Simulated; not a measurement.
# The antisite S_Zn in ZnS (F-43m) at charge −1, part 2 of 2

One charge state (−1) of a antisite in ZnS (F-43m), run in a cell of 54 host atoms with 1 Zn taken out and 1 S put in.

Plane-wave PAW DFT, r2SCAN; relaxation and single points of a defect supercell at fixed charge in a uniform background.

So far: The structure; Relaxation, r2SCAN.

### 2. Relaxation, r2SCAN (continued)

Level of this step: plane-wave PAW DFT, r2SCAN; relaxation of all atoms of a defect supercell at fixed charge in a uniform background; PAW set soft_1.

Step by step:

```
step  energy less that of the first step (eV)  largest force component (eV/Å)
   1                                   0.0000                          1.8512
   2                                  -1.3417                          1.9651
   3                                  -2.3145                          2.8232
   4                                  -2.8984                          1.3763
   5                                  -3.1362                          0.7243
   6                                  -3.2811                          0.4585
   7                                  -3.3500                          0.3533
   8                                  -3.4141                          0.3114
   9                                  -3.4434                          0.0853
  10                                  -3.4484                          0.1354
  11                                  -3.4537                          0.0816
  12                                  -3.4648                          0.1365
  13                                  -3.4746                          0.1204
  14                                  -3.4702                          0.2010
  15                                  -3.4851                          0.0580
  16                                  -3.4829                          0.0918
  17                                  -3.4872                          0.0312
  18                                  -3.4877                          0.0173
  19                                  -3.4879                          0.0140
```

Relaxation steps 14, 16 were tried and not accepted.

The atoms that moved most (Å, from the sites as typed, ahead of the random displacement, the mean shift of all atoms taken out):

```
atom      dx      dy      dz  length
 S47   0.259   1.002   0.091   1.039
 S24   0.286   0.158  -0.230   0.399
 S40  -0.214   0.100   0.246   0.341
Zn25   0.055  -0.125  -0.063   0.150
 Zn9  -0.066  -0.089   0.061   0.127
Zn41   0.037  -0.101   0.048   0.118
Zn29  -0.078   0.006   0.064   0.101
Zn53  -0.064  -0.048  -0.060   0.100
```

The largest force component ends at 0.0140 eV/Å, within the tolerance of 0.02 eV/Å. The energy fell by 3.49 eV, counted from the randomly displaced start.

Neighbours of S47 at the end:

```
atom  distance (Å)
 S24         2.220
 S40         2.402
 S28         2.831
Zn43         3.063
Zn11         3.150
 S22         3.173
Zn37         3.334
 Zn5         3.431
 S42         3.463
```

Among the bonds that opened: S22–S47 2.33 to 3.17 Å.

### 3. Single point

Defect states can disperse in a cell of this size, so the energy is taken again at a 2×2×2 shifted mesh, on the relaxed structure. This run also reports how far each state near the gap is spread, and the spin density at the nuclei.

The sampling is now a 2×2×2 shifted mesh.

The input, qm1_M1.point/input.yaml:

```yaml
crystal:
  checkpoint: "../qm1_M1.relax.run"
  host: checkpoint
total_charge: -1
basis:
  ecutwfc: 500
  xc_grid: 2
hamiltonian:
  xc: r2scan
  pseudopotentials: { kind: paw, paw: { folder: soft_1 } }
kpoints:
  mp_grid: { grid: [2, 2, 2], shift: [0.5, 0.5, 0.5] }
magnetization:
  spin_polarized: true
  initial_magnetization: 1
  spin_locking: { lock_magnetization: hard }
scf:
  occupations: { method: fermi_dirac, width: 0.01 }
  max_iter: 100
output:
  forces: true
  eigenvalues: true
  charged_corrections:
    epsilon: 6.09
    static_epsilon: 9.21
    defect_position: [0.666667, 0.333333, 0.666667]
  eigenstates: { localisation: true }
  populations: true
  efg: {}
checkpoint:
  read: "../qm1_M1.relax.run"
  write: "../qm1_M1.point.run"
  compress: false
  write_wavefunctions: false
  write_every: 100000
```

Started as:

```
> dft run input.yaml --threads 4 --pin off --max-ram 15073MiB --backend cpu --events-out ev --progress --plain --runs-dir out
```

Numbers of over 12 decimals in the logs are rounded to 6 here.

The program printed:

```text
[...]
crystal.checkpoint: the structure is that of <dir>, a `relax` run, at its step 19: its result, under r2scan at a charge of -1 e; 54 atoms read, 0 with a starting moment; crystal.structure_sha256 for this input is
[...]
Crystal: 54 atoms, lattice volume = 1057.178 Å³
Basis set: ecut = 500 eV, 26813 PW (Γ), exchange–correlation on 180×180×180 points (8 copies of the dense FFT grid, shifted against one another)
Bands: 295, of which v1, the nominal top of the filled ones, is band 241 counted from 1 (240 counted from 0)
Symmetry: 1 space group operations
[...]
k-points: 4 of 8 (time reversal used)
[...]
Stability of the state it starts from, as read at its close in the collinear treatment: not read, because the mixer in use, unlike msr1, does not test its closes by its own steps (another_mixer); its run was given moments
Starting moments: Σ|m| = 1 μB on 54 of 54 sites; this step starts from the density that it was given
[...]
SCF iter  13: F=-111871.901616 eV  HF=-111871.901616 eV  |F-HF|=1.38e-9  |Δ(HF+E_count)|=   3.06e-8  Δρ=4.84e-7 (↑4.42e-7 ↓4.84e-7)  dr2=8.00e-9  dr2_τ=7.94e-11  dr2_m=1.92e-10  M=1.000 μB ∫|m|=1.144 μB  ethr=7.15e-12  ⟨swp⟩=4.0  Hψ=7975  notcnv=0
SCF 1 converged in 13 iterations: F = -111871.901616 eV  dr2 = 8.00e-9
[...]
this state was not tested for a lower state beside it, because the mixer in use, unlike msr1, does not test its closes by its own steps (another_mixer; see scf.mixing.algorithm and scf.lower_state_search)
SCF converged after 13 iterations
Magnetization: 1.0000 μB (241.0000 up, 240.0000 down)
Absolute magnetization: 1.1455 μB (∫|ρ↑−ρ↓|, with the PAW one-centre terms)
[...]
Per-site moments (μB) at R_I (Å): [(-4.880481270622253e-6, 0.962036), (0.014064, 0.957146), (-2.534698998712008e-6, 0.961837), [... 51 left out ...]
Free energy (F): -111871.901616 eV
[...]
Internal energy: -111871.901616 eV  (E = F + TS)
E sigma→0 (E₀):  -111871.901616 eV
Fermi energy:    6.820624 (↑ 7.545857, ↓ 6.820622) eV
[...]
--- Forces (eV/Å), atoms counted from 1 ---
  atom   1  Zn     0.02960496     0.01831104     0.03010561
  atom   2  S     -0.00311620    -0.03288978    -0.02067474
  [... 19 atoms left out ...]
  atom  22  S     -0.00841148    -0.02768059    -0.00464924
  [... 1 atom left out ...]
  atom  24  S     -0.13887339     0.07876265     0.05928645
  [... 3 atoms left out ...]
  atom  28  S      0.02990778    -0.15816307     0.05219065
  [... 6 atoms left out ...]
  atom  35  Zn     0.00598617     0.04550644     0.02249714
  [... 4 atoms left out ...]
  atom  40  S     -0.01428645     0.06952018    -0.06627421
  atom  41  Zn     0.01997999     0.02637546     0.01902526
  [... 3 atoms left out ...]
  atom  45  Zn     0.02449148     0.02969294     0.02684785
  [... 1 atom left out ...]
  atom  47  S      0.08558262     0.03185031    -0.10928337
  [... 3 atoms left out ...]
  atom  51  Zn     0.02096240     0.05010701     0.00256212
  [... 1 atom left out ...]
  atom  53  Zn     0.01493954     0.00529531     0.01432887
  [... 1 atom left out ...]
  max |Σ_I F_I| component: 1.10e-3 eV/Å
--- PAW observables at the nuclei: V_zz in 10²¹ V/m², potentials from the cell's mean, atoms counted from 1 ---
  [... 42 lines on atoms farther from the defect left out ...]
  atom  22  S  V_zz =    -8.495815   η = 0.0290   by run symmetry: allowed
            electrostatic potential = -1633.668973 V   contact ρ = 19866.957370 e/Å³   contact ρ_s (e/Å³): all electrons -0.003745, valence -0.004655
  [... 2 lines on atoms farther from the defect left out ...]
  atom  24  S  V_zz =    +7.222705   η = 0.4304   by run symmetry: allowed
[...]
atom  28  S  V_zz =    -3.111352   η = 0.2593   by run symmetry: allowed
[...]
atom  35  Zn V_zz =    -2.299452   η = 0.6026   by run symmetry: allowed
[...]
atom  40  S  V_zz =    -4.018814   η = 0.8360   by run symmetry: allowed
[...]
atom  41  Zn V_zz =    -4.016108   η = 0.4025   by run symmetry: allowed
[...]
atom  45  Zn V_zz =    -3.830917   η = 0.5792   by run symmetry: allowed
[...]
atom  47  S  V_zz =   -31.687447   η = 0.7966   by run symmetry: allowed
[...]
atom  51  Zn V_zz =    -2.242835   η = 0.4356   by run symmetry: allowed
[...]
atom  53  Zn V_zz =    -2.821504   η = 0.2325   by run symmetry: allowed
[...]
--- Charged-cell corrections in eV (Makov–Payne, q = -1.000 e, ε = 6.090 of the electrons, 9.210 with the ions) ---
[...]
E_corr1          = +0.335193  (monopole, q²α_M/2εL)
  F Makov-Payne    = n/a  (the rows are of the electrons' constant alone; dft place-levels tells what screens the charge)
[...]
--- Band table (eV; the first three rows and the last of 8) ---
[...]
[... further k-points left out ...]
--- Löwdin populations: 54 sites ---
  site symbol       q [e]    m [muB]
     0     Zn     10.6790    -0.0001
     1      S      7.1323     0.0187
  [... 19 atoms left out ...]
    21      S      7.1156     0.0070
  [... 1 atom left out ...]
    23      S      6.7621     0.0339
  [... 3 atoms left out ...]
    27      S      7.0019     0.1879
  [... 6 atoms left out ...]
    34     Zn     10.6784     0.0010
  [... 4 atoms left out ...]
    39      S      6.9109     0.0514
    40     Zn     10.6818    -0.0000
  [... 3 atoms left out ...]
    44     Zn     10.6785    -0.0001
  [... 1 atom left out ...]
    46      S      6.1844     0.6250
  [... 3 atoms left out ...]
    50     Zn     10.6786     0.0022
  [... 1 atom left out ...]
    52     Zn     10.6785    -0.0016
  [... 1 atom left out ...]
  spilling = 0.010778 (of n_electrons = 481.000000)
```

Elapsed: 6.7 min, on 4 threads of Arm Neoverse V2, shared host; peak memory 8 GiB.

In the SCF lines HF is the Harris–Foulkes energy and dr2 the Hartree energy of the density residual, in eV; the loop may stop once dr2 is under the threshold and the program's other checks hold. Hψ counts applications of the Hamiltonian.

Under r2SCAN at a 2×2×2 shifted mesh the largest force component on this structure is 0.16 eV/Å, so it isn't at rest in these settings.

States next to the filling edge at the first k-point, on the run's own zero (eigenstates.tsv). The participation number counts the atoms that a state is spread over, of 54; bands count from 0.

```
spin  band  energy (eV)  occupation  participation  largest share on  share
down   234        5.080        1.00           35.4               S22   0.08
down   235        5.105        1.00           16.7               S40   0.14
down   236        5.418        1.00           24.6               S40   0.10
down   237        5.465        1.00           30.0               S40   0.09
down   238        5.512        1.00           29.8               S28   0.09
down   239        6.422        1.00            4.1               S47   0.44
down   240        7.197        0.00            3.4               S47   0.51
down   241        8.734        0.00           50.3               Zn1   0.03
down   242        9.430        0.00           46.5              Zn19   0.03
down   243        9.591        0.00           39.1              Zn37   0.06
down   244        9.624        0.00           31.1               S47   0.08
  up   235        5.060        1.00           33.9               S22   0.08
  up   236        5.319        1.00           13.4               S22   0.14
  up   237        5.443        1.00           35.3               S22   0.07
  up   238        5.464        1.00           36.0               S22   0.07
  up   239        6.036        1.00            4.5               S47   0.38
  up   240        6.282        1.00            4.3               S47   0.41
  up   241        8.728        0.00           50.4               Zn1   0.03
  up   242        9.427        0.00           47.2               Zn3   0.03
  up   243        9.539        0.00           15.3               S47   0.17
  up   244        9.594        0.00           43.2              Zn21   0.06
  up   245        9.709        0.00           44.4              Zn27   0.04
```

Under r2SCAN at the first k-point of a 2×2×2 shifted mesh, the highest filled state is spin down, spread over 4 of 54 atoms, and the lowest empty one, 0.77 eV above it, is spin down, spread over 3 of 54 atoms.

Valence electrons by atom (Löwdin), nearest atoms first, with the excess over far atoms of the same element, which can also hold differences between inequivalent host sites (the log counts sites from 0):

```
atom  distance from the centre (Å)  electrons  excess
 S47                          1.04      6.184  -0.957
 S28                          2.27      7.002  -0.140
 S22                          2.31      7.116  -0.026
 S40                          2.66      6.911  -0.231
 S24                          2.73      6.762  -0.380
Zn53                          3.73     10.678  -0.001
Zn51                          3.74     10.679  -0.001
Zn45                          3.74     10.678  -0.001
```

The largest moments in the atoms' spheres: S47 0.36, S28 0.12, S40 0.04, S24 0.03, S2 0.01, S32 0.01 μB.

Contact couplings A = (2/3) μ0 ge μB gN μN ρs / (2S h), for each element's most abundant magnetic isotope:

```
atom  isotope  distance from the centre (Å)  contact spin density (e/Å³)  A (MHz)
 S28      33S                          2.27                         1.80     91.7
 S47      33S                          1.04                        0.510     26.0
Zn25     67Zn                          3.90                        0.439     18.2
 S40      33S                          2.66                        0.355     18.1
 Zn9     67Zn                          3.90                        0.345     14.3
Zn37     67Zn                          3.87                        0.256     10.7
 S24      33S                          2.73                        0.208     10.6
Zn53     67Zn                          3.73                       -0.165     -6.9
  S2      33S                          5.86                        0.121      6.2
 Zn5     67Zn                          3.82                        0.145      6.0
```

From the caveats of place-levels on the r2SCAN run of this state at a 2×2×2 shifted mesh, each cut to its opening words:

- charge −1 (1 μB): its alignment with the host at atomic sites is doubtful: the mean over the far sites moves by +0.1008 eV from their farther parts to their nearer, more than [...]
- charge −1 (1 μB): flagged: stability check not made

### 4. What came out

| Property | Result |
| --- | --- |
| charge | −1 |
| total moment | 1.00 μB, locked in the input |
| energy gained in the first finished relaxation of this state as set up | 3.49 eV, from the randomly displaced start |
| largest displacement from the ideal sites | 1.04 Å |
| neighbours of S47 | S 2.22, S 2.40, S 2.83, Zn 3.06, Zn 3.15, S 3.17 Å |
| correction by place-levels, image charge and alignment (r2SCAN) | 0.23 eV |
| move of S47 off its site | 1.04 Å |
| highest filled state at the first k-point | spin down, spread over 4 of 54 atoms |
| lowest empty state at the first k-point | 0.77 eV above it, spin down, spread over 3 of 54 atoms |
| largest moment in an atom's sphere | 0.36 μB on S47 |

In words: At charge −1 the cell relaxes by 3.49 eV from its start (a figure that depends in part on that start) in its first finished relaxation; after the last one (r2SCAN) atoms stand up to 1.04 Å from the ideal sites; at the first k-point the highest filled state is spread over 4 of 54 atoms and the lowest empty one lies 0.77 eV above it. place-levels (r2SCAN) holds charge −1 at 1 μB, and puts (0/−1) at 1.49 eV and (−1/−2) at 1.82 eV above the valence top, with a gap of 2.70 eV. The energy fell by 3.488 eV from the randomly displaced start; against the sites as typed, S47 ends farthest off, by 1.04 Å, once the mean shift is taken out. S47 ends 1.04 Å from where it was put, so the defect's name tells the start alone. Against a neutral run at the same places, place-levels reads the difference in charge as narrow (1.52 Å where it is widest against the cell, wide from 1.62 Å); the carrier so read can be that of either run. What this leaves open: r2SCAN makes the gap too small and tends to spread out bound carriers; force components of up to 0.16 eV/Å remain in a run at the final settings.

[Logs are printed without paths, hosts, clocks, repeated set-up lines and the standing remarks that a program may print on its own settings, such as how far it seeks lower states.]

[Hosts, paths, dates, database ids (printed as entryN), source tags and the programs' standing remarks are cut or masked in the printed files.]

[A defect's name tells the site on which it was built; relaxed atoms can leave that site.]

[For some hosts the program warned that the k-mesh of the response run may be too coarse for force constants and the static dielectric constant; such warnings are not shown here.]
